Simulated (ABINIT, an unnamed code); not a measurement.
# A GW run on Sr2MgWO6 (Fm-3m) in ABINIT, with inputs changed, part 2 of 2

Aim: change inputs of a GW run on Sr2MgWO6 (Fm-3m) and see what moves.

ABINIT 10.8.3; LDA and many-body steps on it, plane waves. Known limits of the many-body steps: not at the basis limit; no spin-orbit coupling; coarse k mesh.

So far. Step 2 (Screening, 2×2×2 mesh, 125 bands, screening to 114.3 eV): Local fields lower ε∞ by 18 %. On a Γ-centred mesh this coarse the value itself is usually too large, while a short band sum pulls it down. Step 3 (Base): The gap on the mesh goes from 2.65 eV to 4.71 eV, a correction of +2.06 eV.

## 4. Smaller part of the screening matrix

Level of this step: G0W0 on LDA, plane waves, norm-conserving pseudopotentials (ABINIT).

run.abi reads:

```
acell 3*1.0 Angstrom
rprim 
  0.000000000000 4.014636000000 4.014636000000
  4.014636000000 0.000000000000 4.014636000000
  4.014636000000 4.014636000000 0.000000000000
ntypat 4
znucl 38 12 74 8
natom 10
typat 1 1 2 3 4 4 4 4 4 4
xred 
  0.250000000000 0.250000000000 0.250000000000
  0.750000000000 0.750000000000 0.750000000000
  0.500000000000 0.500000000000 0.500000000000
  0.000000000000 -0.000000000000 0.000000000000
  0.757321000000 0.242679000000 0.757321000000
  0.242679000000 0.242679000000 0.757321000000
  0.757321000000 0.757321000000 0.242679000000
  0.757321000000 0.242679000000 0.242679000000
  0.242679000000 0.757321000000 0.242679000000
  0.242679000000 0.757321000000 0.757321000000
pp_dirpath "pseudos"
pseudos "Sr.upf, Mg.upf, W.upf, O.upf"
ecut 38
ngkpt 2 2 2
nshiftk 1
shiftk 0 0 0
kptopt 1
chksymbreak 0
istwfk *1
occopt 1
irdwfk 1
optdriver 4
nband 125
gwcalctyp 0
ecutsigx 38
symsigma 1
nkptgw 2
kptgw 
  0.0000000000 0.0000000000 0.0000000000
  0.5000000000 0.5000000000 0.0000000000
bdgw 
  38 43
  38 43
ecuteps 2.1
irdscr 1
ppmodel 1
indata_prefix "in"
outdata_prefix "out"
tmpdata_prefix "tmp"
```

Started as:

```console
> OMP_NUM_THREADS=1 mpirun -n 4 abinit run.abi > log
```

Log:

```text
.Version 10.8.3 of ABINIT. v10.8.2 released Aug 2026.

 Symmetries : space group Fm -3 m (#225); Bravais cF (face-center cubic)
[... echo of the input left out ...]
== DATASET  1 ==================================================================
-   mpi_nproc: 4, omp_nthreads: 1 (-1 if OMP is not activated)

--- !DatasetInfo
iteration_state: {dtset: 1, }
dimensions: {natom: 10, nkpt: 3, mband: 125, nsppol: 1, nspinor: 1, nspden: 1, mpw: 9841, }
cutoff_energies: {ecut:  38.0, pawecutdg:  -1.0, }
electrons: {nelect:   8.00000000E+01, charge:   0.00000000E+00, occopt:   1.00000000E+00, tsmear:   1.00000000E-02, }

 SIGMA: Calculation of the GW corrections

 Based on a program developped by R.W. Godby, V. Olevano, G. Onida, and L. Reining.
 Incorporated in ABINIT by V. Olevano, G.-M. Rignanese, and M. Torrent.
.Using double precision arithmetic ; gwpc =  8

[... cell and pseudopotentials left out ...]
--------------------------------------------------------------------------------

 ==== K-mesh for the wavefunctions ====
 Number of points in the irreducible wedge :     3
[... list of points left out ...]
 Together with 48 symmetry operations and time-reversal symmetry
 yields     8 points in the full Brillouin Zone.

 ==== Q-mesh for screening function ====
 Number of points in the irreducible wedge :     3
[... list of points left out ...]
 Together with 48 symmetry operations and time-reversal symmetry
 yields     8 points in the full Brillouin Zone.

 vcoul_init : cutoff-mode = AUXILIARY_FUNCTION
 q-points for optical limit:   1
     1)      0.000010    0.000020    0.000030
 setmesh: FFT mesh size selected  =    60x   60x   60
          total number of points  =       216000

 Number of electrons calculated from density =   80.0000; Expected =   80.0000
[...]
number of omega for Sigma on real axis              0
 max omega for Sigma on real axis  [eV]           0.00
 zcut for avoiding poles [eV]                     0.10

 EPSILON^-1 parameters (SCR file):
 dimension of the eps^-1 matrix on file            339
 dimension of the eps^-1 matrix used               137
 number of plane-waves for wavefunctions          9841
 number of bands                                   125
 number of q-points in IBZ                           3
 number of frequencies                               2
 number of real frequencies                          1
 number of imag frequencies                          1

 matrix elements of self-energy operator (all in [eV])

 Perturbative Calculation

--- !SelfEnergy_ee
iteration_state: {dtset: 1, }
kpoint     : [   0.000,    0.000,    0.000, ]
spin       : 1
KS_gap     :    2.764
QP_gap     :    4.998
Delta_QP_KS:    2.234
data: !SigmaeeData |
     Band     E0 <VxcDFT>   SigX SigC(E0)      Z dSigC/dE  Sig(E)    E-E0       E
       38   6.020 -19.791 -24.489   4.550   0.798  -0.253 -19.909  -0.118   5.902
       39   6.020 -19.791 -24.489   4.550   0.798  -0.253 -19.909  -0.118   5.902
       40   6.020 -19.791 -24.489   4.550   0.798  -0.253 -19.909  -0.118   5.902
[...]
--- !SelfEnergy_ee
iteration_state: {dtset: 1, }
kpoint     : [   0.500,    0.500,    0.000, ]
spin       : 1
KS_gap     :    2.731
QP_gap     :    5.019
Delta_QP_KS:    2.288
data: !SigmaeeData |
     Band     E0 <VxcDFT>   SigX SigC(E0)      Z dSigC/dE  Sig(E)    E-E0       E
[...]
42   9.836 -18.958 -13.352  -2.825   0.826  -0.210 -16.660   2.298  12.134
       43   9.836 -18.958 -13.352  -2.825   0.826  -0.210 -16.660   2.298  12.134

== END DATASET(S) ==============================================================
================================================================================

 -outvars: echo values of variables after computation  --------
           etotal      0.0000000000E+00
            nband         125
             nkpt           3
          spgroup         225
 [... the other variables as echoed above ...]

 Calculation completed.
```

This step gave:

```
G0W0 gap on the points computed              : 4.933 eV
starting gap on the mesh                     : 2.654 eV
k of the valence top                         : 0, 0, 0
k of the conduction bottom                   : 0.5, 0.5, 0
Z at the valence top                         : 0.798
Z at the conduction bottom                   : 0.832
least direct G0W0 gap on the computed points : 4.997 eV
```

## 5. More bands than the file holds

Edit run.abi of step 4 so:

```diff
@@ -32,3 +32,3 @@
 optdriver 4
-nband 125
+nband 750
 gwcalctyp 0
@@ -43,3 +43,3 @@
   38 43
-ecuteps 2.1
+ecuteps 4.2
 irdscr 1
```

Log:

```text
.Version 10.8.3 of ABINIT. v10.8.2 released Aug 2026.

 Symmetries : space group Fm -3 m (#225); Bravais cF (face-center cubic)
================================================================================
 Values of the parameters that define the memory need of the present run
     intxc =       0    ionmov =       0      iscf =       7    lmnmax =       8
     lnmax =       8     mgfft =      60  mpssoang =       4    mqgrid =    3001
     natom =      10  nloc_mem =       1    nspden =       1   nspinor =       1
    nsppol =       1      nsym =      48    n1xccc =    2501    ntypat =       4
    occopt =       1   xclevel =       1
-    mband =         750        mffmem =           1         mkmem =           1
       mpw =        9841          nfft =      216000          nkpt =           3
================================================================================
  Rough estimation (10% accuracy) of disk space for files :
================================================================================

--------------------------------------------------------------------------------
------------- Echo of variables that govern the present computation ------------
--------------------------------------------------------------------------------
 -outvars: echo values of preprocessed input variables --------
            acell      1.8897261259E+00  1.8897261259E+00  1.8897261259E+00 Bohr

             bdgw          38      43      38      43
      chksymbreak           0
             ecut      3.80000000E+01 Hartree
          ecuteps      4.20000000E+00 Hartree
         ecutsigx      3.80000000E+01 Hartree
          ecutwfn      3.80000000E+01 Hartree
-          fftalg         312
           irdscr           1
           irdwfk           1

[...]
--- Pseudopotential description ------------------------------------------------
- Sr Generated using ONCVPSP code by D. R. Hamann
- 38.00000  10.00000  180309                  znucl, zion, pspdat
12 -1012 2 -1 1812                            pspcod,pspxc,lmax,lloc,mmax
     nproj     2     2     2     0
  pspatm : epsatm=   12.22067766
         --- l  ekb(1:nproj) -->
[...]
pspatm: atomic psp has been read  and splines computed

- Mg Generated using ONCVPSP code by D. R. Hamann
- 12.00000  10.00000  180309                  znucl, zion, pspdat
12 -1012 1 -1 1510                            pspcod,pspxc,lmax,lloc,mmax
     nproj     2     2     0     0
  pspatm : epsatm=    9.23542517
         --- l  ekb(1:nproj) -->
[...]
pspatm: atomic psp has been read  and splines computed

- W Generated using ONCVPSP code by D. R. Hamann
- 74.00000  14.00000  180309                  znucl, zion, pspdat
12 -1012 3 -1 1380                            pspcod,pspxc,lmax,lloc,mmax
     nproj     2     2     2     2
  pspatm : epsatm=   11.27607432
         --- l  ekb(1:nproj) -->
[...]
pspatm: atomic psp has been read  and splines computed

- O Generated using ONCVPSP code by D. R. Hamann
-  8.00000   6.00000  201201                  znucl, zion, pspdat
12 -1012 2 -1 926                             pspcod,pspxc,lmax,lloc,mmax
     nproj     2     2     1     0
  pspatm : epsatm=    6.27558587
         --- l  ekb(1:nproj) -->
             0    6.026028    0.816167
             1   -4.798959   -1.172522
             2   -1.033686
 pspatm: atomic psp has been read  and splines computed

   6.60850960E+03                                ecore*ucvol(ha*bohr**3)
--------------------------------------------------------------------------------

--- !ERROR
message: |
    Number of bands stored WFK file is less than required.
    WFK mband: 274, self-energy nband: 750

--- !ERROR
message: |
    Number of bands stored WFK file is less than required.
    WFK mband: 274, self-energy nband: 750

--- from the log ---
Number of bands stored WFK file is less than required.
    WFK mband: 274, self-energy nband: 750
```

The run stopped with an error.

The program's words: Number of bands stored WFK file is less than required. WFK mband: 274, self-energy nband: 750

The fault put into this input: more bands than the file holds.

## 6. The runs together

```csv
run,mesh,bands,screening cutoff (eV),DFT gap (eV),gap on the mesh (eV),direct (eV),ε∞ used
base,2×2×2,125,114.3,2.654,4.714,4.791,5.11
smaller part of the screening matrix,2×2×2,125,57.1,2.654,4.933,4.997,5.11
```

## 7. Summary of results

- base: 4.714 eV
- smaller part of the screening matrix: 4.933 eV
- known limits: not at the basis limit; no spin-orbit coupling; coarse k mesh

Smaller part of the screening matrix: +0.219 eV against base (keys changed: ecuteps). Bands and cutoff are finite, so the gap is not at the basis limit. The miss can reach some tenths of an eV and take either sign; the mesh is an error of its own. In the G0W0 runs levels were corrected at 2 k points alone, so a gap called «on the mesh» is the least over those, and an edge elsewhere would be missed. The 2×2×2 mesh is coarse for this cell, which bears on the long-range parts of exchange and screening. The many-body steps are scalar-relativistic: spin-orbit coupling is not in them.

[Paths, hosts, dates, memory and timing lines, banners, echoed tables and standing remarks are left out of the program output.]

[Logs are printed without paths, hosts, clocks, repeated set-up lines and the standing remarks that a program may print on its own settings, such as how far it seeks lower states.]

[Runs of the session that timed out or met a known fault of the program may be left out.]

[Hosts, paths, dates, database ids (printed as entryN), source tags and the programs' standing remarks are cut or masked in the printed files.]

[G0W0 gaps are taken among the corrected bands and points alone; a level outside them can change the order at an edge.]

[Where the unnamed code stands beside ABINIT at settings called matched, ABINIT's density can come from a denser mesh and the files from another edition; pairs whose starting gaps differed by over 0.03 eV were left out, so agreement reads better than it is.]
